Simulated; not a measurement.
# Angle-resolved view of bilayer T-SnS2

How far below the vacuum do the levels of bilayer T-SnS2 lie, and where along the normal do they sit?

Method: DFT, PBEsol, plane-wave PAW, default files, scalar-relativistic, in the first sound run; inputs show where later runs differ.

Most raw output is cut from this account.

The database entry behind the starting cell differs from later determinations by our own check (c about 0.5 % short), so it need not match the best structure at ambient conditions.

**1. Starting point**

The structure is trigonal, space group P-3m1 (No. 164). Conventional cell: a = 3.639 Å, b = 3.639 Å, c = 5.868 Å, α = 90.00°, β = 90.00°, γ = 120.00°. Nearest to Sn lie 6 S at 2.56 Å. Nearest to S lie 3 Sn at 2.56 Å. Farther neighbours and most contacts between anions are not listed.

**2. The crystal that the slab is cut from**

The crystal itself, as given and without relaxation, is the reference for what the surface changes.

Input file input.yaml:

```yaml
crystal:
  lattice:
    - [3.639, 0.0, 0.0]
    - [-1.8195, 3.1514664444, 0.0]
    - [0.0, 0.0, 5.868]
  atoms:
    - { symbol: Sn, position: [0.0, 0.0, 0.0] }
    - { symbol: S, position: [0.6666666667, 0.3333333333, 0.75] }
    - { symbol: S, position: [0.3333333333, 0.6666666667, 0.25] }
kpoints:
  mp_grid: { grid: [6, 6, 4] }
scf:
  occupations: { method: fermi_dirac, width: 0.02 }
  n_extra_bands: 4
hamiltonian:
  xc: pbesol
  pseudopotentials: { kind: paw }
output:
  forces: true
  stress: true
```

Launch:

```bash
> dft run input.yaml --threads 4 --pin off --max-ram 10240MiB --backend cpu --events-out ev --progress --plain --runs-dir out
```

Elapsed: 0.44 s, on 4 threads of Intel Xeon Platinum 8559C (Emerald Rapids), shared host; peak memory 0.41 GiB; 1.2 s of CPU time.

This step gave:

* free energy: -7720.8205 eV
* Fermi energy: 7.254 eV
* gap by band count: 1.371 eV
* symmetry operations: 12
* pressure: 1.194 GPa

The run ends at a pressure of 1.19 GPa, with forces up to 0.094 eV/Å.

**3. Relaxing the atoms**

System of this step: SnS2. The cell holds 6 atoms: 4 S and 2 Sn. Cell: a = 3.639 Å, b = 3.639 Å, c = 23.802 Å, α = 90.0°, β = 90.0°, γ = 120.0°. It derives from SnS2. How the cell was made: sheets cut from a layered crystal; 2 sheets. Regions: L1, 1 atom (1 S); L2, 1 atom (1 Sn); L3, 1 atom (1 S); rest, 3 atoms (2 S and 1 Sn). Vacuum lies along c.

The cut or typed positions aren't at rest, and spectra shift with geometry, so the relaxation comes first. A dispersion term is on, which sets the spacing of the sheets.

Input file input.yaml:

```yaml
crystal:
  lattice:
    - [3.639, 0.0, 0.0]
    - [-1.8195, 3.151466444, 0.0]
    - [0.0, 0.0, 23.802]
  atoms:
    - { symbol: S, position: [0.333333333, 0.666666667, 0.684900429] }
    - { symbol: Sn, position: [0.0, 0.0, 0.623266952] }
    - { symbol: S, position: [0.666666667, 0.333333333, 0.561633476] }
    - { symbol: S, position: [0.333333333, 0.666666667, 0.438366524] }
    - { symbol: Sn, position: [0.0, 0.0, 0.376733048] }
    - { symbol: S, position: [0.666666667, 0.333333333, 0.315099571] }
kpoints:
  mp_grid: { grid: [6, 6, 1] }
scf:
  occupations: { method: fermi_dirac, width: 0.02 }
  n_extra_bands: 8
hamiltonian:
  xc: pbesol
  pseudopotentials: { kind: paw }
  dispersion: d3bj
output:
  forces: true
  write_potential: true
  volumetric_format: []
relax:
  f_tol: 0.03
  max_steps: 45
```

Elapsed: 3.1 s, on 4 threads; peak memory 0.67 GiB.

Step by step:

```
step  energy less that of the first step (eV)  largest force component (eV/Å)
   1                                   0.0000                          0.1230
   2                                  -0.0183                          0.1503
   3                                  -0.0222                          0.0188
   4                                  -0.0222                          0.0188
```

Forces are held to the 12 operations that the run works with; a distortion that breaks them can't arise in this run.

The atoms that moved most (Å):

```
atom     dx     dy      dz  length
  S3  0.000  0.000  -0.159   0.159
  S4  0.000  0.000   0.159   0.159
 Sn5  0.000  0.000   0.153   0.153
 Sn2  0.000  0.000  -0.153   0.153
  S1  0.000  0.000  -0.147   0.147
  S6  0.000  0.000   0.147   0.147
```

Final coordinates:

```xyz
6
Lattice="3.6390 0.0000 0.0000 -1.8195 3.1515 0.0000 0.0000 0.0000 23.8020" Properties=species:S:1:pos:R:3
S     0.0000    2.1010   16.1553
Sn    0.0000    0.0000   14.6819
S     1.8195    1.0505   13.2094
S     0.0000    2.1010   10.5926
Sn    0.0000    0.0000    9.1201
S     1.8195    1.0505    7.6467
```

A gap read on the k-mesh alone can miss the band edges.

Numbers from this step:

| Quantity | Value |
| --- | --- |
| free energy | -15443.0330 eV |
| Fermi energy | 0.5667 eV |
| gap on the k-mesh | 1.457 eV |
| ionisation potential, upper face | 6.662 eV |
| upper vacuum level less the lowest empty level (Kohn–Sham affinity) | 5.204 eV |
| ionisation potential, lower face | 6.662 eV |

The relaxation ends 3.7 meV an atom lower, with a largest force component of 0.019 eV/Å.

**4. Layer-resolved bands, DOS and potential**

This is the main run. States are solved along the surface zone's path and weighed by where they lie along the normal, since photoemission sees the top layers.

Input file input.yaml:

```yaml
crystal:
  lattice:
    - [3.6389999998, 0.0, 0.0]
    - [-1.8194999999, 3.1514664442, 0.0]
    - [0.0, 0.0, 23.802]
  atoms:
    - { symbol: S, position: [0.3333333333, 0.6666666667, 0.6787352605] }
    - { symbol: Sn, position: [0.0, 0.0, 0.6168354801] }
    - { symbol: S, position: [0.6666666667, 0.3333333333, 0.5549692832] }
    - { symbol: S, position: [0.3333333333, 0.6666666667, 0.4450307168] }
    - { symbol: Sn, position: [0.0, 0.0, 0.3831645199] }
    - { symbol: S, position: [0.6666666667, 0.3333333333, 0.3212647395] }
kpoints:
  mp_grid: { grid: [12, 12, 1] }
scf:
  occupations: { method: fermi_dirac, width: 0.02 }
  n_extra_bands: 9
hamiltonian:
  xc: pbesol
  pseudopotentials: { kind: paw }
output:
  forces: true
  write_potential: true
  volumetric_format: []
  efg: { contact_densities: true }
  dos:
    projected: true
    de: 0.05
    e_range: [-30, 12]
    method: { smearing: { sigma: 0.12, scheme: gaussian } }
  eigenstates:
    kpoints:
      - [0.33333333, 0.33333333, 0.0]
      - [0.31666667, 0.31666667, 0.0]
      - [0.3, 0.3, 0.0]
      - [0.28333333, 0.28333333, 0.0]
      - [0.26666667, 0.26666667, 0.0]
      - [0.25, 0.25, 0.0]
      # [... 40 more points ...]
      - [0.36666667, 0.26666667, 0.0]
      - [0.35, 0.3, 0.0]
    e_range: [-8.0, 6.0]
    unfold:
      supercell_matrix: [[1, 0, 0], [0, 1, 0], [0, 0, 1]]
      layers:
        axis: 3
        edges: [0.153211, 0.414098, 0.414198, 0.585802, 0.585902, 0.846788]
```

Wall time 5.7 s (4 threads); peak memory 0.79 GiB.

This step gave:

```yaml
free_energy: -15441.6076 eV
fermi_energy: 0.5799 eV
gap_on_the_k_mesh: 1.440 eV
zero_of_energy: valence-band maximum
share_of_occupied_states_in_no_projected_shell: 0.0057 of the occupied states in the window
ionisation_potential_upper_face: 6.623 eV
upper_vacuum_level_less_the_lowest_empty_level_kohn_sham_affinity: 5.209 eV
ionisation_potential_lower_face: 6.623 eV
gap_on_the_path: 1.415 eV
```

A(k,E), total over k along the path and E. Zero: valence-band maximum.

Ten even steps from '_' (0.09 eV⁻¹) to '@' (6.13 eV⁻¹), each cell a mean:
```
::::::::--====--====::::::::::--++++========++++++==++--::::
::::::::----==++====++********++::................----::::::
______________..--==::..::..::::--------------::--::________
__________________..--::..::--::..________......____________
____________________..::----....____________________________
......::::::----------::::::::--::::..________________......
....::::......______..::::::..__..::::::..________..::::....
______________________________________..::--::::--::..______
____________________________________________......__________
____________________............____________________________
::::::::::::::::--==**%%@@%%**++++++====--::::::::::..::::::
--------::--==********@@@@@@%%++::::--====++++++++++==------
----::::--==++==--++##--::--**####==::............::--------
____..::----::::==++::......::----++++++==----::::....______
__..::--::..::====..__________..::::::--====++++++----::..__
------------==--..______________..::::............----------
**++==------::____________________..::::..__________::==++**
--------::..__________________________..::::::::::::::------
________________....................______....::::....______
____________::--::..............::::::..____________________
________::--..______________________..::::__________________
....::--::______________________________..--::::::::::......
```
Columns: k along the path (Å⁻¹) from 0 to 2.72; rows upwards: E (eV) from -6.96 to 6.19.

A(k,E), top over k along the path and E. Zero: valence-band maximum.

Ten even steps from '_' (0.03 eV⁻¹) to '@' (1.75 eV⁻¹), each cell a mean:
```
::--------++++==++++--::::::::==##**++++++++****++++**==--::
----------==++**++++##%%%%%%##**--::..............--==------
______________..====--::::::::--------------------::________
__________________::--::..::----..________........__________
__________________....--==--....____________________________
::::::::::------------::::::------::..________________..::::
..::::::::....______..::::::......::--::..________..--::::..
____________________________________..::------------..______
__________________________________________........__________
____________________............____________________________
::::::::::::::::--==**%%@@%%**++++====----::::::::::::::::::
--------::--==**##**##@@@@@@%%++--::--==++++++++++++==------
==--::::--==++==--++##--::--**%%%%++--::..........::------==
__....::----::::==**::......::====++**++==--------::..______
__..::--::::--++==..__________..--::::--==++++++++====::..__
--====--====++--..______________..::::............------==--
##**++==----::____________________..::::..________..::==**##
--------::..__________________________..::--::::::::--------
______________..::::::::::::::::::..______..::::::....______
__________..::--::::::......::::::----..____________________
________::--::______________________..--::..________________
....--==::______________________________::----------::::....
```
Columns: k along the path (Å⁻¹) from 0 to 2.72; rows upwards: E (eV) from -6.96 to 6.19.

A(k,E), middle over k along the path and E. Zero: valence-band maximum.

Ten even steps from '0' (0.03 eV⁻¹) to '9' (2.69 eV⁻¹), each cell a mean:
```
111123322210001233223333334211
111112333233333321110111122111
000000012311111222233322320000
000000000121112200000111000000
000000000012321000000000000000
111112222221112221000000000111
111111000011111011211000012211
000000000000000000012222220000
000000000000000000000011000000
000000000001111100000000000000
222222223467876555443222211112
233223456569997422234444554332
322223433463235663211111112223
001123213421112334543222210000
002321233100000121233444433200
233222331000000012111111133332
543223200000000001221000002345
333221000000000000012211122233
000000001111111110000111111000
000000121111111112200000000000
000012100000000000121000000000
001210000000000000001221111100
```
Columns: k along the path (Å⁻¹) from 0 to 2.72; rows upwards: E (eV) from -6.96 to 6.19.

Peaks of A(k,E) at the labelled points: for each region the eleven nearest the zero at most, each over 6 % of that point's highest, and the highest may be left out; weight and spread sum the levels within three half widths or 0.3 eV, so near peaks share levels. Peaks of the spectral function, the first 40 of 71 rows:

```
point  weight on  E (eV)  A (1/eV)  weight near the peak  rms spread of levels (eV)
    K      total   -4.06     4.072                     5                      0.231
    K      total    -3.6     5.637                     6                      0.295
    K      total   -1.24     3.437                     2                          0
    K      total   -0.42     3.417                     2                          0
    K      total    2.14     1.744                     1                          0
    K      total    2.94     1.742                     1                          0
    K      total     5.6     3.334                     2                          0
    K        top   -4.06     1.189                 1.552                      0.226
    K        top    -3.6     1.819                 1.838                      0.284
    K        top   -1.24     1.089                 0.637                          0
    K        top   -0.42     0.986                 0.573                          0
    K        top    2.14     0.528                 0.301                          0
    K        top    2.94     0.562                 0.324                          0
    K        top     5.6     1.185                 0.712                          0
    K     middle   -4.06     1.692                 1.893                      0.237
    K     middle    -3.6     1.998                 2.321                       0.31
    K     middle   -1.24     1.258                 0.725                          0
    K     middle   -0.42     1.444                 0.854                          0
    K     middle    2.14     0.687                 0.397                          0
    K     middle    2.94     0.617                 0.352                          0
    K     middle     5.6     0.962                 0.575                          0
    Γ      total   -5.54     1.713                     1                          0
    Γ      total   -4.72     1.723                     1                          0
    Γ      total   -1.56     2.086                     1                          0
    Γ      total   -0.58     7.966                     9                      0.205
    Γ      total   -0.28     8.614                     9                      0.205
    Γ      total    2.18     1.872                     1                          0
    Γ      total    2.94     2.042                     1                          0
    Γ      total    3.64     3.402                     2                      0.031
    Γ      total    5.32     4.917                     4                      0.116
    Γ        top   -5.54     0.531                 0.307                          0
    Γ        top   -4.72     0.615                 0.361                          0
    Γ        top   -1.56     0.634                 0.311                          0
    Γ        top   -0.28     2.696                 2.606                      0.193
    Γ        top    2.18     0.625                 0.336                          0
    Γ        top    2.94     0.688                 0.343                          0
    Γ        top    3.64     1.052                 0.612                       0.03
    Γ        top    5.32     1.786                 1.458                      0.116
    Γ     middle   -5.54     0.651                 0.385                          0
    Γ     middle   -4.72     0.493                 0.277                          0
```

The DOS has structure finer than the step of the table below, so its rows give means over 1 eV, whole bins alone (the curve runs from -22.7 to 5.86 eV). Peaks (eV: height): total -20.7: 72.6, -11.1: 9.58, -0.4: 9.60; S 3p -2.5: 3.80, -1.0: 7.21, -0.3: 9.18, 2.3: 2.18; S 3s -11.1: 8.26; Sn 5p -4.0: 1.00, -2.5: 1.10, 5.0: 2.57, 5.8: 3.31; Sn 5s -6.8: 1.78, -6.3: 0.955, 2.3: 1.35, 2.8: 1.34.

Table of DOS by E, zero at the valence-band maximum; means over each step; values in states/eV/cell:

```
E (eV)   total    S 3p     S 3s    Sn 5p    Sn 5s    Sn 4d
   -22       0       0        0        0        0        0
   -21    19.8  0.0600   0.0456  0.00768  0.00111     19.7
   -20   0.184  2.1e-4   3.0e-5   4.4e-5   5.6e-6    0.184
   -19       0       0        0        0        0        0
   -18       0       0        0        0        0        0
   -17       0       0        0        0        0        0
   -16       0       0        0        0        0        0
   -15       0       0        0        0        0        0
   -14   0.309  0.0139    0.179   0.0188   0.0966   2.3e-4
   -13    1.40  0.0713    0.807    0.228    0.289  0.00151
   -12    2.88  0.0644     2.02    0.648    0.132  0.00945
   -11    3.41  0.0352     2.89    0.363   0.0738   0.0396
   -10       0       0        0        0        0        0
    -9       0       0        0        0        0        0
    -8  1.1e-4  4.1e-5        0        0   6.6e-5        0
    -7    1.80   0.686    0.160  0.00554    0.937  0.00267
    -6    1.55   0.587    0.324  0.00813    0.617  0.00147
    -5    1.15   0.564    0.222    0.161    0.189   9.9e-4
    -4    2.74    1.76    0.133    0.795  0.00910  0.00494
    -3    3.72    2.65    0.148    0.829   0.0423  0.00592
    -2    3.87    3.00    0.122    0.667   0.0281  0.00660
    -1    5.30    4.87   0.0590    0.255   0.0298   0.0211
     0    3.86    3.71   0.0277   0.0433  0.00801   0.0181
     1  0.0667  0.0358  0.00132   6.2e-4   0.0240        0
     2    2.12    1.17   0.0254   0.0598    0.732  0.00129
     3    1.82   0.997   0.0311   0.0700    0.646   6.9e-4
     4   0.354  0.0368   0.0630    0.206   9.3e-4        0
     5    3.33   0.655    0.329     1.85   0.0159   2.9e-4
```

Sums over each group's atoms; a table of it gives point samples, which can step over narrow peaks. The DOS of the group by E, zero at the valence-band maximum; 7 of 12 lines; values in states/eV:

```
E (eV)  other layers: S 3p  layer 1: S 3p  layer 3: S 3p  other layers: S 3s  layer 2: Sn 5p  other layers: Sn 5p  layer 1: S 3s
   -22                   0              0              0                   0               0                    0              0
   -21              0.0403         0.0200         0.0203              0.0404         0.00469              0.00469         0.0201
   -20                   0              0              0                   0               0                    0              0
   -19                   0              0              0                   0               0                    0              0
   -18                   0              0              0                   0               0                    0              0
   -17                   0              0              0                   0               0                    0              0
   -16                   0              0              0                   0               0                    0              0
   -15                   0              0              0                   0               0                    0              0
   -14             0.00132         8.7e-4         4.5e-4              0.0240         0.00123              0.00123        0.00994
   -13              0.0363         0.0171         0.0192               0.399           0.118                0.118          0.188
   -12              0.0329         0.0154         0.0175               1.000           0.342                0.342          0.472
   -11              0.0255        0.00978         0.0157                2.03           0.200                0.200           1.07
   -10                   0              0              0                   0               0                    0              0
    -9                   0              0              0                   0               0                    0              0
    -8                   0              0              0                   0               0                    0              0
    -7               0.552          0.266          0.286               0.108         0.00253              0.00253         0.0554
    -6               0.206         0.0981          0.108               0.120         0.00374              0.00374         0.0620
    -5               0.163         0.0900         0.0727               0.101          0.0289               0.0289         0.0452
    -4                1.02          0.471          0.550              0.0740           0.464                0.464         0.0376
    -3                1.25          0.578          0.670              0.0631           0.391                0.391         0.0299
    -2                1.45          0.790          0.661              0.0758           0.325                0.325         0.0336
    -1                2.69           1.58           1.12              0.0349           0.146                0.146         0.0168
     0                1.48          0.659          0.816              0.0126          0.0116               0.0116         9.3e-4
     1              9.2e-5         5.0e-5         4.2e-5              3.9e-6          1.5e-6               1.5e-6              0
     2               0.599          0.306          0.294              0.0129          0.0305               0.0305        0.00593
     3               0.579          0.281          0.298              0.0204          0.0314               0.0314         0.0130
     4              0.0156        0.00681        0.00883              0.0391           0.112                0.112         0.0201
     5               0.387          0.200          0.187               0.218            1.09                 1.09          0.107
```

[end of part 1 of 2]

[Logs are printed without paths, hosts, clocks, repeated set-up lines and the standing remarks that a program may print on its own settings, such as how far it seeks lower states.]

[Hosts, paths, dates, database ids (printed as entryN), source tags and the programs' standing remarks are cut or masked in the printed files.]

[Maps of the electrostatic potential energy from the program leave out the sawtooth potential of an applied field or a dipole correction, so their vacuum need not be flat; work functions include it.]
